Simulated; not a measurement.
**Collinear magnetic orders of GdGa**

A self-consistent run ends on one state, which hangs on the start. Several orders of GdGa are therefore started and their energies compared.

Program: an electronic-structure code. Level of theory: PBEsol with U = 3.6 eV on Gd f; plane-wave spin-polarised DFT, collinear, default PAW files, self-consistent single point. Results are calculated unless marked as measured.

In doubt: couplings from runs with rigid moments are approximate, which bears on exchange couplings and what follows from them.

**1. Starting point**

Symmetry: Cmcm, No. 63, orthorhombic system. Conventional cell: a = 4.254 Å, b = 11.076 Å, c = 4.143 Å, α = 90.00°, β = 90.00°, γ = 90.00°. Nearest to Gd lie 7 Ga at 3.08 to 3.18 Å. Nearest to Ga lie 2 Ga at 2.58 Å and 7 Gd at 3.08 to 3.18 Å. Farther neighbours are not listed.

As a file:

```cif
data_structure
_symmetry_space_group_name_H-M 'Cmcm'
_symmetry_Int_Tables_number 63
_cell_length_a 4.2544
_cell_length_b 11.0762
_cell_length_c 4.1430
_cell_angle_alpha 90.000
_cell_angle_beta 90.000
_cell_angle_gamma 90.000
_cell_volume 195.23
loop_
_atom_site_label
_atom_site_type_symbol
_atom_site_symmetry_multiplicity
_atom_site_Wyckoff_symbol
_atom_site_fract_x
_atom_site_fract_y
_atom_site_fract_z
_atom_site_occupancy
Gd1 Gd 4 c 0.00000 0.35593 0.75000 1
Ga1 Ga 4 c 0.00000 0.06967 0.75000 1
```

**2. Run 1 (ferro ++)**

The density is converged from the given moments; the state reached depends on that start.

All moments start parallel, the simplest order.

input.yaml reads:

```yaml
crystal:
  lattice:
    - [2.1271917165, -5.5380995285, 0.0]
    - [2.1271917165, 5.5380995285, 0.0]
    - [0.0, 0.0, 4.14298222]
  atoms:
    - { symbol: Gd, position: [0.64406981, 0.35593019, 0.25], spin: 7.0 }
    - { symbol: Gd, position: [0.35593019, 0.64406981, 0.75], spin: 7.0 }
    - { symbol: Ga, position: [0.93033379, 0.06966621, 0.25] }
    - { symbol: Ga, position: [0.06966621, 0.93033379, 0.75] }
magnetization:
  spin_polarized: true
kpoints:
  mp_grid: { grid: [12, 12, 12] }
hamiltonian:
  xc: pbesol
  hubbard: { sites: [{ species: Gd, l: f, u_eff: 3.6 }] }
scf:
  occupations: { method: fermi_dirac, width: 0.05 }
  lower_state_search: "off"
checkpoint:
  write: ground.run
  compress: false
  write_wavefunctions: false
  write_every: 100000
```

Started as:

```bash
dft run input.yaml --threads 2 --pin off --max-ram 5120MiB --backend cpu --events-out ev --progress --plain --runs-dir out
```

Numbers of over 12 decimals in the logs are rounded to 6 here.

Output:

```text
Gd: projections on atomic orbitals take those of the free atom [Kr 4d10] 4f7 5s2 5p6 5d1 6s2, of charge +0.00 (hamiltonian.pseudopotentials.projection_atoms); the dataset's partial waves leave at most 2.5e-4 of an orbital's norm unspanned inside its sphere
Ga: projections on atomic orbitals take those of the free atom [Ar] 3d10 4s2 4p1, of charge +0.00 (hamiltonian.pseudopotentials.projection_atoms); the dataset's partial waves leave at most 1.1e-6 of an orbital's norm unspanned inside its sphere
Engine: dft, aarch64-unknown-linux-gnu
Pseudopotentials: kind: paw
Pseudopotential: Gd, paw, valence charge 18, recommended cutoff 420 eV (normal), Gd.paw
Pseudopotential: Ga, paw, valence charge 13, recommended cutoff 420 eV (normal), Ga.paw
Functional definition: PBEsol
  exchange = pbesol_x
  correlation = pbesol_c
Crystal: 4 atoms, lattice volume = 97.614 Å³
Basis set: ecut = 420 eV, 1857 PW (Γ)
Bands: 46, of which v1, the nominal top of the filled ones, is band 31 counted from 1 (30 counted from 0)
Symmetry: 8 space group operations
Space group: Cmcm (ITA 63), of the structure as read, at distance tolerance 4.6e-5 Å
Magnetic group: BNS 63.457 (UNI 555), of the structure as read, at distance tolerance 4.6e-5 Å
k-points: 301 of 1728
Non-local potential: Gd, projectors of the file, l = 0: 3, l = 1: 2, l = 2: 2, l = 3: 3
Non-local potential: Ga, projectors of the file, l = 0: 2, l = 1: 2, l = 2: 3, l = 3: 1
PAW form: soft (Blöchl's): semilocal exchange-correlation on the pseudo side does not see the compensation charge
PAW frozen core: Gd, regenerated for the run's functional, and the local potential with it (the file was generated under x = pbe(κ = 0.804, μ = 0.219515), c = pbe(β = 0.066725))
PAW frozen core: Ga, regenerated for the run's functional, and the local potential with it (the file was generated under x = pbe(κ = 0.804, μ = 0.219515), c = pbe(β = 0.066725))
PAW one-centre angular grid: Gd, 590 points (default); XC on 64 Gauss nodes
PAW one-centre angular grid: Ga, 590 points (default); XC on 64 Gauss nodes
Initial density: superposition of atomic densities (chi_scale 0.1, normalization cell)
Starting moments: Σ|m| = 14 μB on 2 of 4 sites
Initial wavefunctions: pseudopotential atomic-orbital guess
Functional: x = pbesol(κ = 0.804, μ = 0.123457), c = pbesol(β = 0.046)
SCF iter   1: F=—  HF=-25940.290738 eV  |F-HF|=—  |Δ(HF+E_count)|=         —  Δρ=2.47e-1 (↑1.94e-1 ↓2.47e-1)  dr2=4.27e0  dr2_m=4.34e1  M=15.520 μB ∫|m|=15.622 μB  β_m=1.00  ethr=3.10e-3  ⟨swp⟩=6.0  Hψ=100990  notcnv=0  defer=7
preconditioner: auto → Kerker (q_TF=auto, 2.530 Å⁻¹)  [metal: Δε(μ)=0.004 eV  Ē_g=13.632 eV  σ=0.050 eV  W_gap=0.02  n_scr=26 (ndim 8)  ℏωp=28.6 eV  f_vac=0.000  D(μ)=2.99/eV (n_scr^D=26)]
spin=Collinear: Kerker preconditioning applied to the charge; magnetization (m = ρ↑ − ρ↓) channel mixes plain (no charge-response kernel on spin).
SCF iter   2: F=—  HF=-25932.045276 eV  |F-HF|=—  |Δ(HF+E_count)|=    8.25e0  Δρ=3.48e-2 (↑1.32e-2 ↓3.48e-2)  dr2=2.12e0  dr2_m=2.89e-1  M=15.126 μB ∫|m|=15.283 μB  β_m=0.30  ethr=3.10e-3  ⟨swp⟩=2.9  Hψ=63737  notcnv=0  defer=2038
SCF iter   3: F=—  HF=-25939.141548 eV  |F-HF|=—  |Δ(HF+E_count)|=    7.10e0  Δρ=1.67e-2 (↑1.67e-2 ↓1.61e-2)  dr2=2.54e-1  dr2_m=2.10e-1  M=15.232 μB ∫|m|=15.353 μB  β_m=1.00  ethr=3.10e-3  ⟨swp⟩=3.0  Hψ=53582  notcnv=0  defer=2065
SCF iter   4: F=—  HF=-25941.465732 eV  |F-HF|=—  |Δ(HF+E_count)|=    2.32e0  Δρ=2.83e-3 (↑2.47e-3 ↓2.83e-3)  dr2=4.71e-2  dr2_m=3.56e-4  M=15.229 μB ∫|m|=15.336 μB  β_m=1.00  ethr=4.10e-4  ⟨swp⟩=3.6  Hψ=63228  notcnv=0  defer=2024
SCF iter   5: F=—  HF=-25943.160738 eV  |F-HF|=—  |Δ(HF+E_count)|=    1.70e0  Δρ=2.97e-3 (↑2.97e-3 ↓2.51e-3)  dr2=1.54e-2  dr2_m=1.29e-3  M=15.296 μB ∫|m|=15.388 μB  β_m=1.00  ethr=7.60e-5  ⟨swp⟩=3.1  Hψ=60483  notcnv=0  defer=2040
SCF iter   6: F=—  HF=-25943.940056 eV  |F-HF|=—  |Δ(HF+E_count)|=   7.79e-1  Δρ=1.31e-3 (↑8.73e-4 ↓1.31e-3)  dr2=2.84e-3  dr2_m=1.38e-4  M=15.285 μB ∫|m|=15.378 μB  β_m=0.30  ethr=2.48e-5  ⟨swp⟩=2.0  Hψ=54462  notcnv=0  defer=2034
SCF iter   7: F=—  HF=-25944.332125 eV  |F-HF|=—  |Δ(HF+E_count)|=   3.92e-1  Δρ=1.05e-3 (↑8.20e-4 ↓1.05e-3)  dr2=6.27e-4  dr2_m=5.69e-4  M=15.286 μB ∫|m|=15.378 μB  β_m=1.00  ethr=4.59e-6  ⟨swp⟩=2.5  Hψ=53714  notcnv=0  defer=2034
SCF iter   8: F=—  HF=-25944.530909 eV  |F-HF|=—  |Δ(HF+E_count)|=   1.99e-1  Δρ=5.49e-4 (↑5.49e-4 ↓1.98e-4)  dr2=9.92e-5  dr2_m=1.05e-4  M=15.286 μB ∫|m|=15.378 μB  β_m=1.00  ethr=1.01e-6  ⟨swp⟩=2.3  Hψ=50075  notcnv=0  defer=2034
SCF iter   9: F=—  HF=-25944.626679 eV  |F-HF|=—  |Δ(HF+E_count)|=   9.58e-2  Δρ=2.13e-4 (↑2.13e-4 ↓1.65e-4)  dr2=2.80e-5  dr2_m=2.46e-5  M=15.284 μB ∫|m|=15.376 μB  β_m=0.30  ethr=1.60e-7  ⟨swp⟩=2.5  Hψ=50164  notcnv=0  defer=2034
SCF iter  10: F=—  HF=-25944.672994 eV  |F-HF|=—  |Δ(HF+E_count)|=   4.63e-2  Δρ=4.03e-4 (↑4.03e-4 ↓1.73e-4)  dr2=7.71e-5  dr2_m=6.24e-5  M=15.284 μB ∫|m|=15.376 μB  β_m=0.30  ethr=4.51e-8  ⟨swp⟩=2.6  Hψ=55710  notcnv=0  defer=2034
Mixer restart at iter 10: flushing history
spin-set hold released at iteration 10 (settled: charge residual and site-moment steps within their bounds): the magnetisation degrees of freedom join the quasi-Newton model from the next iteration; the mixer history was flushed
SCF iter  11: F=—  HF=-25944.695904 eV  |F-HF|=—  |Δ(HF+E_count)|=   2.29e-2  Δρ=3.24e-4 (↑3.24e-4 ↓2.26e-4)  dr2=2.00e-5  dr2_m=6.40e-5  M=15.283 μB ∫|m|=15.374 μB  β_m=0.65  ethr=4.51e-8  ⟨swp⟩=2.5  Hψ=53764  notcnv=0  defer=2034
SCF iter  12: F=—  HF=-25944.718954 eV  |F-HF|=—  |Δ(HF+E_count)|=   2.31e-2  Δρ=3.00e-4 (↑3.00e-4 ↓7.98e-5)  dr2=5.35e-5  dr2_m=3.04e-5  M=15.279 μB ∫|m|=15.370 μB  β_m=0.61  ethr=3.22e-8  ⟨swp⟩=3.0  Hψ=69940  notcnv=0  defer=2034
SCF iter  13: F=—  HF=-25944.718918 eV  |F-HF|=—  |Δ(HF+E_count)|=   3.58e-5  Δρ=7.38e-5 (↑6.51e-5 ↓7.38e-5)  dr2=7.84e-7  dr2_m=4.19e-6  M=15.280 μB ∫|m|=15.371 μB  β_m=0.66  ethr=3.22e-8  ⟨swp⟩=2.4  Hψ=51260  notcnv=0  defer=2034
SCF iter  14: F=—  HF=-25944.718921 eV  |F-HF|=—  |Δ(HF+E_count)|=   2.57e-6  Δρ=3.99e-5 (↑3.99e-5 ↓2.57e-5)  dr2=8.54e-7  dr2_m=8.70e-7  M=15.280 μB ∫|m|=15.371 μB  β_m=0.80  ethr=1.26e-9  ⟨swp⟩=2.4  Hψ=45463  notcnv=0  defer=2034
iter 15 met the thresholds in force, and the SCF goes on: an eigenvalue changes by 1.18 meV, over its tolerance of 0.50 meV (output.eigenvalues, Limitations)
SCF iter  15: F=-25944.718921 eV  HF=-25944.718921 eV  |F-HF|=3.06e-8  |Δ(HF+E_count)|=   3.52e-7  Δρ=9.18e-6 (↑9.18e-6 ↓7.32e-6)  dr2=9.14e-8  dr2_m=5.03e-8  M=15.280 μB ∫|m|=15.371 μB  β_m=0.90  ethr=1.61e-10  ⟨swp⟩=1.6  Hψ=76053  notcnv=0
SCF iter  16: F=-25944.718921 eV  HF=-25944.718921 eV  |F-HF|=1.97e-8  |Δ(HF+E_count)|=   3.44e-8  Δρ=2.10e-6 (↑1.76e-6 ↓2.10e-6)  dr2=8.95e-9  dr2_m=1.01e-9  M=15.280 μB ∫|m|=15.371 μB  ethr=1.47e-10  ⟨swp⟩=1.0  Hψ=74564  notcnv=0
SCF 1 converged in 16 iterations: F = -25944.718921 eV  dr2 = 8.95e-9
  greatest PAW one-centre occupation: 0.998 electrons in one spin orbital (limit 2), on the Gd atom at site 1 (counted from 0), in its partial waves of l = 0
SCF converged after 16 iterations
an eigenvalue changed by more than its tolerance at an iteration that met the thresholds in force, so the SCF went on 1 time: the last check found none over its tolerance
Magnetization: 15.2801 μB (38.6400 up, 23.3600 down)
Absolute magnetization: 15.3640 μB (∫|ρ↑−ρ↓|, with the PAW one-centre terms)
Spin contamination: 0.0372 ħ² per cell (⟨S²⟩ above its minimum at these occupations)
Per-site moments (μB) at R_I (Å): [(7.225657, 1.271088), (7.225657, 1.271088), (-0.00960783, 1.065558), (-0.00960783, 1.065558)]
Free energy (F): -25944.718921 eV
Harris-Foulkes:  -25944.718921 eV  (|F-HF|=1.97e-8)
Internal energy: -25944.693332 eV  (E = F + TS)
E sigma→0 (E₀):  -25944.706127 eV
Entropy (-TS):   -0.025589 eV (-6.397 meV/atom)
Fermi energy:    11.608706 eV
--- Per-component energies (eV) ---
  E_band       = -115.740668
  E_kinetic    = 1042.121865
  E_local      = -7772.770963  (includes V_loc(G=0)·N_el)
  E_nonlocal   = 1422.242178
  E_hartree    = 3430.643487
  E_xc         = -603.686875
  E_vxc        = -625.122711  (∫ρ·V_xc dr)
  E_hubbard    = 0.104856  (on-site DFT+U / exact-exchange correction)
  E_vhub       = -25.063275  (the Hubbard potential's part of the band-sum identity)
  E_paw        = -16582.804536  (= ΣΔE_a)
  E_vpaw       = -1018.432829  (= ΣTr[D̂ρ^β])
  E_aug_tail   = -0.000247  (compensation charges beyond the density's cutoff)
  E_ewald      = -6883.591394
  E_core_change = 3.048297  (= ΣΔE_core)
  E_smearing   = -0.025589  (= −TS)
  E_closure    = 0.000000  (closes the sum)
  Σ components = -25944.718921   (vs F -25944.718921, Δ=0.00e0)
Occupation matrices written to <dir>
```

Elapsed: 2.7 min, on 2 threads of Arm Neoverse V1, shared host; peak memory 2.2 GiB; 5.2 min of CPU time.

Site moment by atom:

```tsv
atom	site moment (μB)
Gd1	7.23
Gd2	7.23
Ga3	-0.01
Ga4	-0.01
```

The run ends ferromagnetic, with moments up to 7.23 μB.

**3. Start 2: antiferro q=(0,1/2,0) +−−+**

Wavevectors q are in fractions of the reciprocal vectors of the first cell as typed.

Opposed moments come next; the k mesh has the same density, so that energies compare.

The cell is doubled to 8 atoms to hold this order.

input.yaml, the sections that differ from step 2:

```yaml
crystal:
  lattice:
    - [2.1271917165, -5.5380995285, 0.0]
    - [4.254383433, 11.076199057, 0.0]
    - [0.0, 0.0, 4.14298222]
  atoms:
    - { symbol: Gd, position: [0.64406981, 0.177965095, 0.25], spin: 7.0 }
    - { symbol: Gd, position: [0.64406981, 0.677965095, 0.25], spin: -7.0 }
    - { symbol: Gd, position: [0.35593019, 0.322034905, 0.75], spin: -7.0 }
    - { symbol: Gd, position: [0.35593019, 0.822034905, 0.75], spin: 7.0 }
    - { symbol: Ga, position: [0.93033379, 0.034833105, 0.25] }
    - { symbol: Ga, position: [0.93033379, 0.534833105, 0.25] }
    - { symbol: Ga, position: [0.06966621, 0.465166895, 0.75] }
    - { symbol: Ga, position: [0.06966621, 0.965166895, 0.75] }
kpoints:
  mp_grid: { grid: [12, 6, 12] }
# magnetization, hamiltonian, scf, checkpoint: as in step 2
```

Output:

```text
Error: checkpoint.write: ground.run already holds an earlier run's record — point checkpoint.write elsewhere, resume that run or, if it is complete, take its recorded result, or move the directory away; unasked, a fresh run replaces only a completed run, and never one that it reads
`dft run` on that run's directory resumes the run, reports it if it is complete, or says why it cannot. `--resume` on an input does so where the record shows the same inputs, and else moves that run aside where it may
```

Elapsed: 0.64 s, on 2 threads; peak memory 0.23 GiB.

The input was rejected at the start.

The program's message: “Error: checkpoint.write: ground.run already holds an earlier run's record — point checkpoint.write elsewhere, resume that run or, if it is complete, take its recorded result, or move the directory awa …”

The program's reason: checkpoint.write: ground.run already holds an earlier run's record — point checkpoint.write elsewhere, resume that run or, if it is complete, take its recorded result, or move the directory away.

**4. Order 3, typed as antiferro +−**

The density is converged from the given moments; the state reached depends on that start.

input.yaml, the sections that differ from step 3:

```yaml
crystal:
  lattice:
    - [2.1271917165, -5.5380995285, 0.0]
    - [2.1271917165, 5.5380995285, 0.0]
    - [0.0, 0.0, 4.14298222]
  atoms:
    - { symbol: Gd, position: [0.64406981, 0.35593019, 0.25], spin: 7.0 }
    - { symbol: Gd, position: [0.35593019, 0.64406981, 0.75], spin: -7.0 }
    - { symbol: Ga, position: [0.93033379, 0.06966621, 0.25] }
    - { symbol: Ga, position: [0.06966621, 0.93033379, 0.75] }
kpoints:
  mp_grid: { grid: [12, 12, 12] }
# magnetization, hamiltonian, scf, checkpoint: as in step 3
```

Output:

```text
[...]
Crystal: 4 atoms, lattice volume = 97.614 Å³
Basis set: ecut = 420 eV, 1857 PW (Γ)
Bands: 46, of which v1, the nominal top of the filled ones, is band 31 counted from 1 (30 counted from 0)
Symmetry: 4 space group operations
[...]
k-points: 301 of 1728 (time reversal used)
[...]
Starting moments: Σ|m| = 14 μB on 2 of 4 sites
[...]
Absolute magnetization: 14.6249 μB (∫|ρ↑−ρ↓|, with the PAW one-centre terms)
[...]
Per-site moments (μB) at R_I (Å): [(7.118523, 1.271088), (-7.118523, 1.271088), (-0.00299019, 1.065558), (0.0029902, 1.065558)]
Free energy (F): -25944.613944 eV
[...]
Internal energy: -25944.579689 eV  (E = F + TS)
E sigma→0 (E₀):  -25944.596817 eV
Entropy (-TS):   -0.034255 eV (-8.564 meV/atom)
Fermi energy:    11.641449 eV
[...]
Occupation matrices written to <dir>
[key lines of the parts left out:]
SCF converged after 14 iterations
Magnetization: 0.0000 μB (31.0000 up, 31.0000 down)
```

Elapsed: 4.2 min, on 2 threads; peak memory 2.3 GiB.

Site moment by atom:

```tsv
atom	site moment (μB)
Gd1	7.12
Gd2	-7.12
Ga3	0.00
Ga4	0.00
```

The run ends antiferromagnetic, with moments up to 7.12 μB, 26.2 meV an atom above the first run in free energy.

**5. Order 4, typed as antiferro q=(0,0,1/2) +−+−**

The cell is doubled to 8 atoms to hold this order.

input.yaml, the sections that differ from step 4:

```yaml
crystal:
  lattice:
    - [2.1271917165, -5.5380995285, 0.0]
    - [2.1271917165, 5.5380995285, 0.0]
    - [0.0, 0.0, 8.28596444]
  atoms:
    - { symbol: Gd, position: [0.64406981, 0.35593019, 0.125], spin: 7.0 }
    - { symbol: Gd, position: [0.64406981, 0.35593019, 0.625], spin: -7.0 }
    - { symbol: Gd, position: [0.35593019, 0.64406981, 0.375], spin: 7.0 }
    - { symbol: Gd, position: [0.35593019, 0.64406981, 0.875], spin: -7.0 }
    - { symbol: Ga, position: [0.93033379, 0.06966621, 0.125] }
    - { symbol: Ga, position: [0.93033379, 0.06966621, 0.625] }
    - { symbol: Ga, position: [0.06966621, 0.93033379, 0.375] }
    - { symbol: Ga, position: [0.06966621, 0.93033379, 0.875] }
kpoints:
  mp_grid: { grid: [12, 12, 6] }
# magnetization, hamiltonian, scf, checkpoint: as in step 4
```

Output:

```text
[...]
Crystal: 8 atoms, lattice volume = 195.227 Å³
Basis set: ecut = 420 eV, 3771 PW (Γ)
Bands: 92, of which v1, the nominal top of the filled ones, is band 62 counted from 1 (61 counted from 0)
[... 1 set-up line as in the run before ...]
[...]
k-points: 242 of 864
[...]
Starting moments: Σ|m| = 28 μB on 4 of 8 sites
[...]
Per-site moments (μB) at R_I (Å): [(7.169471, 1.271088), (-7.169471, 1.271088), (7.169471, 1.271088), (-7.169471, 1.271088), (0.00347963, 1.065558), (-0.00347963, 1.065558), (0.00347963, 1.065558), (-0.00347963, 1.065558)]
Free energy (F): -51889.298601 eV
[...]
Internal energy: -51889.233672 eV  (E = F + TS)
E sigma→0 (E₀):  -51889.266137 eV
Entropy (-TS):   -0.064929 eV (-8.116 meV/atom)
Fermi energy:    11.656145 eV
[...]
Occupation matrices written to <dir>
[key lines of the parts left out:]
SCF converged after 17 iterations
Magnetization: 0.0000 μB (62.0000 up, 62.0000 down)
```

The job ended after 5.6 min (2 threads; peak memory 4.8 GiB).

The run ends antiferromagnetic, with moments up to 7.17 μB, 17.4 meV an atom above the first run in free energy.

**6. Energies of the orders**

Lowest of the starts tried; no proof of the ground state. Ranking, by row:

```tsv
typed order	final state	order kept	energy over the lowest (meV an atom)	energy (meV a magnetic atom)	largest moment (μB)	net moment (μB a cell)	atoms
ferro ++	ferromagnetic	yes	0	0	7.226	15.28	4
antiferro q=(0,0,1/2) +-+-	antiferromagnetic	yes	17.41	34.81	7.169	0	8
antiferro +-	antiferromagnetic	yes	26.24	52.49	7.119	0	4
```

**7. Against a Heisenberg model**

Couplings from a run on the lowest state (rigid moments), the nearest shells, then any above a tenth of the largest J:

```tsv
pair	distance (Å)	mean J (meV)	range within the shell (meV)
Gd–Gd	3.78	7.87	0
Gd–Gd	3.80	1.30	0
Gd–Gd	4.14	2.22	0
Gd–Gd	4.25	3.32	0
Gd–Gd	5.71	-0.532	0
Gd–Gd	5.93	0.156	0.028
Gd–Gd	6.98	0.527	0
Gd–Gd	6.99	-0.173	0
```

With E = −Σ J e·e over ordered pairs, summed pair by pair out to 11.88 Å, the orders cost (meV a magnetic atom):

```tsv
typed order	self-consistent	from the couplings
ferro ++	0.0	0.0
antiferro q=(0,0,1/2) +-+-	34.8	49.0
antiferro +-	52.5	75.3
```

**8. Outcome**

```yaml
lowest_state_found: ferromagnetic (typed ferro ++)
largest_site_moment_in_that_state: 7.23 μB
net_moment_a_cell_in_that_state: 15.3 μB
next_state: antiferromagnetic, 34.8 meV a magnetic atom higher
```

In words: Of the runs that finished, the ferromagnetic state from the start «ferro ++» lies lowest, with moments up to 7.23 μB, 35 meV a magnetic atom below the next, an antiferromagnetic state. The moments on Gd change by no more than 2 % between the orders, so they keep their size. The couplings rank the orders as the self-consistent runs do; the largest miss is 22.9 meV, on an order at 52.5 meV. Not in the ranking, since the run did not finish: «antiferro q=(0,1/2,0) +−−+».

What this leaves open: Only free energies at a smearing of 0.05 eV are compared; with states at the Fermi level the differences shift at zero width. Only 3 distinct collinear end states were compared; further patterns, canted and longer-period orders are not in the ranking. The cell is a computed entry of a database, at its computed volume; whether it is the phase that this substance takes at low temperature was not checked, so the results belong to this structure alone. The program's own search for lower states was off in the run that this rests on. The 4f shell is half filled, so it carries no orbital moment to first order.

[Logs and program files are shortened in this print: banners, set-up blocks, solver, clock and traceback lines can be left out without a mark of their own.]

[Logs are printed without paths, hosts, clocks, repeated set-up lines and the standing remarks that a program may print on its own settings, such as how far it seeks lower states.]

[Hosts, paths, dates, database ids (printed as entryN), source tags and the programs' standing remarks are cut or masked in the printed files.]

[Where a cell is said to come from a database of computed structures, the database is the Materials Project.]
